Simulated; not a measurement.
# Bands by layer and vacuum level of monolayer Bi2Se3, strain -4 %

Wanted: the bands by layer, the work function or ionisation potential, and valence spectra of monolayer Bi2Se3, strain -4 %. Spin–orbit coupling is left out of the bands unless a step names it.

Method: DFT, PBEsol, plane-wave PAW, scalar-relativistic; PAW set soft_1.

**1. The structure**

The cell holds 5 atoms: 3 Se and 2 Bi. Cell: a = 3.977 Å, b = 3.977 Å, c = 21.966 Å, α = 90.0°, β = 90.0°, γ = 120.0°. It derives from Bi2Se3. How the cell was made: sheets cut from a layered crystal; 1 sheet; biaxial strain (%): -4. Regions: L1, 1 atom (1 Se); L2, 1 atom (1 Bi); L3, 1 atom (1 Se); rest, 2 atoms (1 Bi and 1 Se). Vacuum lies along c.

**2. Relaxing the atoms**

Levels and vacuum steps follow bond lengths, so the atoms are relaxed first. A dispersion term is on.

input.yaml reads:

```yaml
crystal:
  lattice:
    - [3.97728, 0.0, 0.0]
    - [-1.98864, 3.4444255181, 0.0]
    - [0.0, 0.0, 21.9661842666]
  atoms:
    - { symbol: Se, position: [0.333333333, 0.666666667, 0.658566098] }
    - { symbol: Bi, position: [0.0, 0.0, 0.587952256] }
    - { symbol: Se, position: [0.666666667, 0.333333333, 0.5] }
    - { symbol: Bi, position: [0.333333333, 0.666666667, 0.412047744] }
    - { symbol: Se, position: [0.0, 0.0, 0.341433902] }
kpoints:
  mp_grid: { grid: [6, 6, 1] }
scf:
  occupations: { method: fermi_dirac, width: 0.02 }
  n_extra_bands: 8
hamiltonian:
  xc: pbesol
  pseudopotentials: { kind: paw, paw: { folder: soft_1 }, xc_functional: pbe }
  dispersion: d3bj
output:
  forces: true
  write_potential: true
  volumetric_format: []
relax:
  f_tol: 0.03
  max_steps: 45
```

Started as:

```console
dft run input.yaml --threads 4 --pin off --max-ram 11264MiB --backend cpu --events-out ev --progress --plain --runs-dir out
```

Numbers of over 12 decimals in the logs are rounded to 6 here.

What it wrote:

```text
scf.n_extra_bands = 8 over 39 filled bands (N_el = 78.0): the run solves 47 bands
Engine: dft, aarch64-unknown-linux-gnu
Pseudopotentials: kind: paw
Pseudopotential: Se, paw, valence charge 16, recommended cutoff 420 eV (normal), soft_1/Se.paw
Pseudopotential: Bi, paw, valence charge 15, recommended cutoff 420 eV (normal), soft_1/Bi.paw
Functional definition: PBEsol
  exchange = pbesol_x
  correlation = pbesol_c
Crystal: 5 atoms, lattice volume = 300.925 Å³
Basis set: ecut = 420 eV, 5953 PW (Γ), exchange–correlation on 54×54×300 points (8 copies of the dense FFT grid, shifted against one another)
Bands: 47, of which v1, the nominal top of the filled ones, is band 39 counted from 1 (38 counted from 0)
Symmetry: 12 space group operations
Space group: P-3m1 (ITA 164), of the structure as read, at distance tolerance 6.7e-5 Å
k-points: 7 of 36
Non-local potential: Se, projectors of the file, l = 0: 2, l = 1: 2, l = 2: 3, l = 3: 1
Non-local potential: Bi, projectors of the file, l = 0: 2, l = 1: 2, l = 2: 2, l = 3: 1
PAW form: soft (Blöchl's): semilocal exchange-correlation on the pseudo side does not see the compensation charge
PAW frozen core: Se, regenerated for the run's functional, and the local potential with it (the file was generated under x = pbe(κ = 0.804, μ = 0.219515), c = pbe(β = 0.066725))
PAW frozen core: Bi, regenerated for the run's functional, and the local potential with it (the file was generated under x = pbe(κ = 0.804, μ = 0.219515), c = pbe(β = 0.066725))
PAW one-centre angular grid: Se, 590 points (default); XC on 64 Gauss nodes
PAW one-centre angular grid: Bi, 590 points (default); XC on 64 Gauss nodes
Initial density: superposition of atomic densities (neutral atoms: chi_scale 0, normalization atom)
Initial wavefunctions: pseudopotential atomic-orbital guess
Functional: x = pbesol(κ = 0.804, μ = 0.123457), c = pbesol(β = 0.046)
SCF iter   1: F=—  HF=-40765.476138 eV  |F-HF|=—  |Δ(HF+E_count)|=         —  Δρ=2.01e-2  dr2=2.73e0  ethr=3.10e-3  ⟨swp⟩=8.6  Hψ=1441  notcnv=0
preconditioner: auto → Resta (q_TF=auto, 2.179 Å⁻¹)  ε∞=1.8  [insulator: Δε(μ)=1.483 eV  Ē_g=16.422 eV  σ=0.020 eV  W_gap=1.00  n_scr=68 (ndim 8)  ℏωp=14.8 eV  f_vac=0.543  D(μ)=0.00/eV (n_scr^D=0)  ε∞_Penn≈1.8  vacuum switching on, ρ_ref=2.0e-2 e/Å³]
SCF iter   2: F=—  HF=-40764.930359 eV  |F-HF|=—  |Δ(HF+E_count)|=   5.46e-1  Δρ=8.90e-3  dr2=1.44e0  ethr=3.10e-3  ⟨swp⟩=3.0  Hψ=540  notcnv=0  defer=11
SCF iter   3: F=—  HF=-40764.862275 eV  |F-HF|=—  |Δ(HF+E_count)|=   6.81e-2  Δρ=7.21e-3  dr2=8.61e-1  ethr=1.84e-3  ⟨swp⟩=3.4  Hψ=465  notcnv=0  defer=11
SCF iter   4: F=—  HF=-40764.771786 eV  |F-HF|=—  |Δ(HF+E_count)|=   9.05e-2  Δρ=3.58e-3  dr2=1.21e-1  ethr=1.10e-3  ⟨swp⟩=2.3  Hψ=431  notcnv=0  defer=11
SCF iter   5: F=—  HF=-40764.758868 eV  |F-HF|=—  |Δ(HF+E_count)|=   1.29e-2  Δρ=9.50e-4  dr2=4.09e-3  ethr=1.55e-4  ⟨swp⟩=2.6  Hψ=382  notcnv=0  defer=11
SCF iter   6: F=—  HF=-40764.758949 eV  |F-HF|=—  |Δ(HF+E_count)|=   8.13e-5  Δρ=1.97e-4  dr2=7.94e-5  ethr=5.25e-6  ⟨swp⟩=2.0  Hψ=435  notcnv=0  defer=11
SCF iter   7: F=-40764.758980 eV  HF=-40764.758983 eV  |F-HF|=2.91e-6  |Δ(HF+E_count)|=   3.36e-5  Δρ=4.68e-5  dr2=8.43e-6  ethr=2.88e-8  ⟨swp⟩=12.3  Hψ=3180  notcnv=0
SCF 1 converged in 7 iterations: F = -40764.758980 eV  dr2 = 8.43e-6
  greatest PAW one-centre occupation: 1.000 electrons in one spin orbital (limit 2), on the Se atom at site 4 (counted from 0), in its partial waves of l = 2
relax step   1: F+E_penalty+E_count = -40764.75897994 eV  Δ(F+E_penalty+E_count) = +0.000e0 eV  max|allowed force component| = 5.928e-1 eV/Å  Δτ_max = 0.0000 Å  (7 SCF iters, dr2 threshold 2.25e-5 eV, accepted)
Initial density: handed on by an earlier stage of this run
Initial wavefunctions: those handed on with the density
iter 1 solved again at ethr=2.60e-4 eV; its pass at ethr=3.10e-3 eV (dr2=2.03e-1 eV) is discarded
SCF iter   1: F=—  HF=-40764.737149 eV  |F-HF|=—  |Δ(HF+E_count)|=         —  Δρ=3.93e-3  dr2=2.04e-1  ethr=2.60e-4  ⟨swp⟩=1.4  Hψ=1149  notcnv=0  defer=11
preconditioner: auto → Resta (q_TF=auto, 2.179 Å⁻¹)  ε∞=2.5  [insulator: Δε(μ)=1.385 eV  Ē_g=9.287 eV  σ=0.020 eV  W_gap=1.00  n_scr=68 (ndim 8)  ℏωp=11.3 eV  f_vac=0.532  D(μ)=0.00/eV (n_scr^D=0)  ε∞_Penn≈2.5  vacuum switching on, ρ_ref=6.3e-3 e/Å³]
SCF iter   2: F=—  HF=-40764.737130 eV  |F-HF|=—  |Δ(HF+E_count)|=   1.91e-5  Δρ=3.50e-3  dr2=2.57e-1  ethr=2.60e-4  ⟨swp⟩=3.1  Hψ=461  notcnv=0  defer=11
SCF iter   3: F=—  HF=-40764.712155 eV  |F-HF|=—  |Δ(HF+E_count)|=   2.50e-2  Δρ=1.56e-3  dr2=9.33e-3  ethr=2.60e-4  ⟨swp⟩=3.0  Hψ=442  notcnv=0  defer=11
SCF iter   4: F=—  HF=-40764.710450 eV  |F-HF|=—  |Δ(HF+E_count)|=   1.71e-3  Δρ=3.04e-4  dr2=3.21e-4  ethr=1.20e-5  ⟨swp⟩=2.0  Hψ=469  notcnv=0  defer=11
SCF iter   5: F=—  HF=-40764.710479 eV  |F-HF|=—  |Δ(HF+E_count)|=   2.98e-5  Δρ=1.27e-4  dr2=4.22e-5  ethr=4.12e-7  ⟨swp⟩=2.1  Hψ=435  notcnv=0  defer=11
SCF iter   6: F=-40764.710500 eV  HF=-40764.710500 eV  |F-HF|=7.91e-7  |Δ(HF+E_count)|=   2.00e-5  Δρ=1.90e-5  dr2=1.88e-6  ethr=2.82e-8  ⟨swp⟩=12.0  Hψ=3054  notcnv=0
SCF 2 converged in 6 iterations: F = -40764.710500 eV  dr2 = 1.88e-6
relax step   2: F+E_penalty+E_count = -40764.71050030 eV  Δ(F+E_penalty+E_count) = +4.848e-2 eV  max|allowed force component| = 8.314e-1 eV/Å  Δτ_max = 0.1940 Å  (6 SCF iters, dr2 threshold 2.20e-5 eV, rejected (line search))
SCF iter   1: F=—  HF=-40764.812747 eV  |F-HF|=—  |Δ(HF+E_count)|=         —  Δρ=2.06e-3  dr2=6.92e-2  ethr=6.88e-4  ⟨swp⟩=4.0  Hψ=716  notcnv=0  defer=11
preconditioner: auto → Resta (q_TF=auto, 2.179 Å⁻¹)  ε∞=2.4  [insulator: Δε(μ)=1.210 eV  Ē_g=9.453 eV  σ=0.020 eV  W_gap=1.00  n_scr=68 (ndim 8)  ℏωp=11.3 eV  f_vac=0.542  D(μ)=0.00/eV (n_scr^D=0)  ε∞_Penn≈2.4  vacuum switching on, ρ_ref=6.5e-3 e/Å³]
SCF iter   2: F=—  HF=-40764.810476 eV  |F-HF|=—  |Δ(HF+E_count)|=   2.27e-3  Δρ=1.88e-3  dr2=6.61e-2  ethr=8.88e-5  ⟨swp⟩=3.0  Hψ=497  notcnv=0  defer=11
SCF iter   3: F=—  HF=-40764.803290 eV  |F-HF|=—  |Δ(HF+E_count)|=   7.19e-3  Δρ=7.91e-4  dr2=2.58e-3  ethr=8.48e-5  ⟨swp⟩=3.0  Hψ=409  notcnv=0  defer=11
SCF iter   4: F=—  HF=-40764.802720 eV  |F-HF|=—  |Δ(HF+E_count)|=   5.70e-4  Δρ=1.74e-4  dr2=1.63e-4  ethr=3.30e-6  ⟨swp⟩=2.0  Hψ=437  notcnv=0  defer=11
SCF iter   5: F=—  HF=-40764.802705 eV  |F-HF|=—  |Δ(HF+E_count)|=   1.53e-5  Δρ=7.93e-5  dr2=2.05e-5  ethr=2.09e-7  ⟨swp⟩=2.3  Hψ=458  notcnv=0  defer=11
SCF iter   6: F=—  HF=-40764.802718 eV  |F-HF|=—  |Δ(HF+E_count)|=   1.33e-5  Δρ=1.99e-5  dr2=1.83e-6  ethr=2.63e-8  ⟨swp⟩=2.0  Hψ=600  notcnv=0  defer=11
SCF iter   7: F=—  HF=-40764.802718 eV  |F-HF|=—  |Δ(HF+E_count)|=   1.98e-7  Δρ=8.79e-6  dr2=3.53e-7  ethr=2.35e-9  ⟨swp⟩=2.0  Hψ=591  notcnv=0  defer=11
SCF iter   8: F=-40764.802718 eV  HF=-40764.802718 eV  |F-HF|=1.26e-8  |Δ(HF+E_count)|=   1.57e-7  Δρ=2.61e-6  dr2=2.10e-8  ethr=1.28e-10  ⟨swp⟩=10.1  Hψ=2260  notcnv=0
SCF 3 converged in 8 iterations: F = -40764.802718 eV  dr2 = 2.10e-8
relax step   3: F+E_penalty+E_count = -40764.80271824 eV  Δ(F+E_penalty+E_count) = -4.374e-2 eV  max|allowed force component| = 5.555e-2 eV/Å  Δτ_max = 0.0945 Å  (8 SCF iters, accepted)
SCF iter   1: F=—  HF=-40764.803135 eV  |F-HF|=—  |Δ(HF+E_count)|=         —  Δρ=1.28e-4  dr2=3.25e-4  ethr=2.89e-6  ⟨swp⟩=2.7  Hψ=588  notcnv=0  defer=11
preconditioner: auto → Resta (q_TF=auto, 2.179 Å⁻¹)  ε∞=2.4  [insulator: Δε(μ)=1.201 eV  Ē_g=9.460 eV  σ=0.020 eV  W_gap=1.00  n_scr=68 (ndim 8)  ℏωp=11.3 eV  f_vac=0.542  D(μ)=0.00/eV (n_scr^D=0)  ε∞_Penn≈2.4  vacuum switching on, ρ_ref=6.5e-3 e/Å³]
SCF iter   2: F=—  HF=-40764.803117 eV  |F-HF|=—  |Δ(HF+E_count)|=   1.78e-5  Δρ=1.33e-4  dr2=3.37e-4  ethr=4.16e-7  ⟨swp⟩=1.7  Hψ=407  notcnv=0  defer=11
SCF iter   3: F=—  HF=-40764.803073 eV  |F-HF|=—  |Δ(HF+E_count)|=   4.38e-5  Δρ=4.79e-5  dr2=9.49e-6  ethr=4.16e-7  ⟨swp⟩=1.7  Hψ=339  notcnv=0  defer=11
SCF iter   4: F=—  HF=-40764.803085 eV  |F-HF|=—  |Δ(HF+E_count)|=   1.16e-5  Δρ=1.00e-5  dr2=4.32e-7  ethr=1.22e-8  ⟨swp⟩=2.0  Hψ=409  notcnv=0  defer=11
SCF iter   5: F=-40764.803085 eV  HF=-40764.803085 eV  |F-HF|=6.14e-8  |Δ(HF+E_count)|=   3.94e-8  Δρ=4.22e-6  dr2=5.21e-8  ethr=1.28e-10  ⟨swp⟩=10.4  Hψ=2407  notcnv=0
SCF 4 converged in 5 iterations: F = -40764.803085 eV  dr2 = 5.21e-8
relax step   4: F+E_penalty+E_count = -40764.80308476 eV  Δ(F+E_penalty+E_count) = -3.665e-4 eV  max|allowed force component| = 2.541e-3 eV/Å  Δτ_max = 0.0056 Å  (5 SCF iters, accepted)
NSCF: frozen V_eff on 7 k-points
the band table was solved once a step of the walk had ended and its energy, with any forces and stress, was formed, with the checks that follow a solve (1696 applications of the Hamiltonian). They found nothing against the state; the energy, forces and stress were not computed again (output.eigenvalues in the input reference)
WARN: The input density's exchange-correlation potential varies sharply where the density is thin. Do not read a vacuum level from v_tot or v_xc, or from such a field of the output density. On a cell that repeats whose density bears no net charge and no dipole along the vacuum's axis use v_es (v_loc + v_h of the components); under efield.dipole_correction with no amplitude use v_es + v_field, which holds any external [...]
SCF converged after 5 iterations
Free energy (F): -40764.803085 eV
Harris-Foulkes:  -40764.803085 eV  (|F-HF|=6.14e-8)
Internal energy: -40764.803085 eV  (E = F + TS)
E sigma→0 (E₀):  -40764.803085 eV
Fermi energy:    1.380304 eV
--- Per-component energies (eV) ---
  E_band       = -1946.942976
  E_kinetic    = 839.412252
  E_local      = -60905.701202  (includes V_loc(G=0)·N_el)
  E_nonlocal   = -235.438141
  E_hartree    = 30022.267917
  E_xc         = -557.413427
  E_vxc        = -536.020750  (∫ρ·V_xc dr)
  E_paw        = -27274.158991  (= ΣΔE_a)
  E_vpaw       = -1153.756206  (= ΣTr[D̂ρ^β])
  E_aug_tail   = -0.000705  (compensation charges beyond the density's cutoff)
  E_ewald      = 17344.543332
  E_disp       = -1.519063  (pairwise vdW)
  E_core_change = 3.204944  (= ΣΔE_core)
  E_smearing   = -0.000000  (= −TS)
  E_closure    = -0.000000  (closes the sum)
  Σ components = -40764.803085   (vs F -40764.803085, Δ=0.00e0)
--- Forces (eV/Å), atoms counted from 1 ---
  atom   1  Se     0.00000000    -0.00000000    -0.00254146
  atom   2  Bi    -0.00000000     0.00000000     0.00156006
  atom   3  Se     0.00000000     0.00000000     0.00000000
  atom   4  Bi    -0.00000000    -0.00000000    -0.00156006
  atom   5  Se     0.00000000     0.00000000     0.00254146
  max |Σ_I F_I| component: 9.25e-18 eV/Å
--- Band table (eV; the first three rows and the last of 7) ---
  k-point 0: bands = [... 35 lower, -0.1059, 0.2361, 0.2361, 0.6044, 1.9630, 3.1609, 3.1609, 3.7469, ... 4 higher]
  k-point 1: bands = [... 35 lower, -0.4752, 0.2342, 0.4983, 0.7618, 2.6455, 3.3430, 3.4997, 3.9742, ... 4 higher]
  k-point 2: bands = [... 35 lower, -0.9175, -0.5966, 0.0410, 0.4780, 2.4392, 3.6546, 3.6998, 4.3869, ... 4 higher]
  k-point 6: bands = [... 35 lower, -1.8295, -0.8267, 0.2194, 0.2194, 2.7719, 3.8355, 3.8355, 5.0085, ... 4 higher]
--- Relaxed structure (4 steps of the walk, 3 accepted, 0 SCFs on fresh bases) ---
  F+E_penalty+E_count = -40764.80308476 eV   max|allowed force component| = 2.541e-3 eV/Å
  atoms:
    - { symbol: Se, position: [0.333333, 0.666667, 0.662611] }
    - { symbol: Bi, position: [-4.255854926092638e-17, -1.702341970954043e-17, 0.588722] }
    - { symbol: Se, position: [0.666667, 0.333333, 0.500000] }
    - { symbol: Bi, position: [0.333333, 0.666667, 0.411278] }
    - { symbol: Se, position: [-4.255854926092638e-17, -1.702341970954043e-17, 0.337389] }
```

The job ended after 6.3 s (4 threads of Arm Neoverse V1, shared host; peak memory 0.69 GiB).

The steps of the relaxation:

| step | energy less that of the first step (eV) | largest force component (eV/Å) |
| --- | --- | --- |
| 1 | 0.0000 | 0.5928 |
| 2 | 0.0485 | 0.8314 |
| 3 | -0.0437 | 0.0555 |
| 4 | -0.0441 | 0.0025 |

Relaxation step 2 was tried and not accepted.

Forces are held to the 12 operations that the run works with; a distortion that breaks them can't arise in this run.

The atoms that moved most (Å):

| atom | dx | dy | dz | length |
| --- | --- | --- | --- | --- |
| Se5 | 0.000 | 0.000 | -0.089 | 0.089 |
| Se1 | 0.000 | 0.000 | 0.089 | 0.089 |
| Bi4 | 0.000 | 0.000 | -0.017 | 0.017 |
| Bi2 | 0.000 | 0.000 | 0.017 | 0.017 |

The relaxed structure:

```xyz
5
Lattice="3.9773 0.0000 0.0000 -1.9886 3.4444 0.0000 0.0000 0.0000 21.9662" Properties=species:S:1:pos:R:3
Se    0.0000    2.2963   14.5550
Bi    0.0000    0.0000   12.9320
Se    1.9886    1.1481   10.9831
Bi    0.0000    2.2963    9.0342
Se    0.0000    0.0000    7.4112
```

Numbers from this step:

```yaml
free_energy: -40764.8031 eV
fermi_energy: 1.380 eV
symmetry_operations: 12
gap_on_the_k_mesh: 1.201 eV
ionisation_potential_upper_face: 5.855 eV
upper_vacuum_level_less_the_lowest_empty_level_kohn_sham_affinity: 4.654 eV
ionisation_potential_lower_face: 5.855 eV
```

The relaxation ends 8.8 meV an atom lower, with a largest force component of 0.0025 eV/Å.

**3. Layer-resolved bands, DOS and potential**

The main run: bands along the zone's path, the projected DOS and the planar potential.

input.yaml reads:

```yaml
crystal:
  lattice:
    - [3.9772800001, 0.0, 0.0]
    - [-1.98864, 3.444425518, 0.0]
    - [0.0, 0.0, 21.9661842666]
  atoms:
    - { symbol: Se, position: [0.3333333333, 0.6666666667, 0.6626105215] }
    - { symbol: Bi, position: [0.0, 0.0, 0.5887218737] }
    - { symbol: Se, position: [0.6666666667, 0.3333333333, 0.5] }
    - { symbol: Bi, position: [0.3333333333, 0.6666666667, 0.4112781263] }
    - { symbol: Se, position: [0.0, 0.0, 0.3373894785] }
kpoints:
  mp_grid: { grid: [12, 12, 1] }
scf:
  occupations: { method: fermi_dirac, width: 0.02 }
  n_extra_bands: 9
hamiltonian:
  xc: pbesol
  pseudopotentials: { kind: paw, paw: { folder: soft_1 }, xc_functional: pbe }
output:
  forces: true
  write_potential: true
  volumetric_format: []
  dos:
    projected: true
    de: 0.05
    e_range: [-30, 12]
    method: { smearing: { sigma: 0.12, scheme: gaussian } }
  eigenstates:
    kpoints:
      - [0.33333333, 0.33333333, 0.0]
      - [0.31666667, 0.31666667, 0.0]
      - [0.3, 0.3, 0.0]
      - [0.28333333, 0.28333333, 0.0]
      - [0.26666667, 0.26666667, 0.0]
      - [0.25, 0.25, 0.0]
      # [... 40 more points ...]
      - [0.36666667, 0.26666667, 0.0]
      - [0.35, 0.3, 0.0]
    e_range: [-8.0, 6.0]
    unfold:
      supercell_matrix: [[1, 0, 0], [0, 1, 0], [0, 0, 1]]
      layers:
        axis: 3
        edges: [0.155292, 0.442204, 0.442304, 0.557696, 0.557796, 0.844708]
```

What it wrote:

```text
[...]
Crystal: 5 atoms, lattice volume = 300.925 Å³
Basis set: ecut = 420 eV, 5953 PW (Γ), exchange–correlation on 54×54×300 points (8 copies of the dense FFT grid, shifted against one another)
Bands: 48, of which v1, the nominal top of the filled ones, is band 39 counted from 1 (38 counted from 0)
Symmetry: 12 space group operations
[...]
k-points: 19 of 144
[...]
SCF iter   1: F=—  HF=-40764.025951 eV  |F-HF|=—  |Δ(HF+E_count)|=         —  Δρ=2.01e-2  dr2=3.04e0  ethr=3.10e-3  ⟨swp⟩=8.6  Hψ=4077  notcnv=0
[...]
SCF iter   9: F=-40763.283398 eV  HF=-40763.283398 eV  |F-HF|=5.13e-9  |Δ(HF+E_count)|=   1.51e-7  Δρ=1.98e-6  dr2=1.42e-8  ethr=1.28e-10  ⟨swp⟩=19.6  Hψ=7409  notcnv=0
SCF 1 converged in 9 iterations: F = -40763.283398 eV  dr2 = 1.42e-8
[...]
NSCF: frozen V_eff on 48 k-points
SCF converged after 9 iterations
Free energy (F): -40763.283398 eV
[...]
Internal energy: -40763.283398 eV  (E = F + TS)
E sigma→0 (E₀):  -40763.283398 eV
Fermi energy:    1.457001 eV
[...]
--- Forces (eV/Å), atoms counted from 1 ---
  atom   1  Se    -0.00000000     0.00000000     0.06753861
  atom   2  Bi     0.00000000     0.00000000     0.11229303
  atom   3  Se     0.00000000    -0.00000000     0.00000000
  atom   4  Bi    -0.00000000    -0.00000000    -0.11229303
  atom   5  Se    -0.00000000    -0.00000000    -0.06753861
  max |Σ_I F_I| component: 1.39e-17 eV/Å
--- Band table (eV; the first three rows and the last of 19) ---
  k-point 0: bands = [... 35 lower, -0.1087, 0.2302, 0.2302, 0.6035, 1.9588, 3.1555, 3.1555, 3.7412, ... 5 higher]
  k-point 1: bands = [... 35 lower, -0.2086, 0.2506, 0.3726, 0.9177, 2.4079, 2.9403, 3.2713, 3.8299, ... 5 higher]
  k-point 2: bands = [... 35 lower, -0.4780, 0.2279, 0.4933, 0.7585, 2.6416, 3.3393, 3.4945, 3.9692, ... 5 higher]
  k-point 18: bands = [... 35 lower, -1.8320, -0.8324, 0.2146, 0.2146, 2.7670, 3.8322, 3.8322, 5.0034, ... 5 higher]
```

Run time: 13 s. Hardware: 4 threads; peak memory 0.86 GiB.

This step gave:

```yaml
free_energy: -40763.2834 eV
fermi_energy: 1.457 eV
gap_on_the_k_mesh: 1.041 eV
zero_of_energy: valence-band maximum
share_of_occupied_states_in_no_projected_shell: 0.0044 of the occupied states in the window
ionisation_potential_upper_face: 5.703 eV
upper_vacuum_level_less_the_lowest_empty_level_kohn_sham_affinity: 4.662 eV
ionisation_potential_lower_face: 5.703 eV
```

A(k,E), total over k along the path and E. Zero: valence-band maximum.

Ten even steps from '0' (0.0 eV⁻¹) to '9' (6.5 eV⁻¹), each cell a mean:
```
443222100000000001332222232024
224433341000000012344444433432
000012113320002443222222221000
321000242346564221221111001223
123455322222323544334444432221
222212234543333210000000123222
000000000012012112222222100000
000000000000210000000000000000
000000000010000000000000000000
000112444432323432221000011000
444332101257984334223444323444
012222235557777432332222332210
210012233552014654444322210012
222212554322222344322233334322
222465213100000112333322221222
234310231000000011122344444322
431134200000000000200110012344
334310000000000000021000000122
000000000000000000000122222100
000000000000000000000000000000
000000000000000000000000000000
000000000000000000000000000000
```
Columns: k along the path (Å⁻¹) from 0 to 2.49; rows upwards: E (eV) from -7.16 to 5.01.

(Continued in part 2 of 3.)

[Logs are printed without paths, hosts, clocks, repeated set-up lines and the standing remarks that a program may print on its own settings, such as how far it seeks lower states.]

[Hosts, paths, dates, database ids (printed as entryN), source tags and the programs' standing remarks are cut or masked in the printed files.]

[Maps of the electrostatic potential energy from the program leave out the sawtooth potential of an applied field or a dipole correction, so their vacuum need not be flat; work functions include it.]
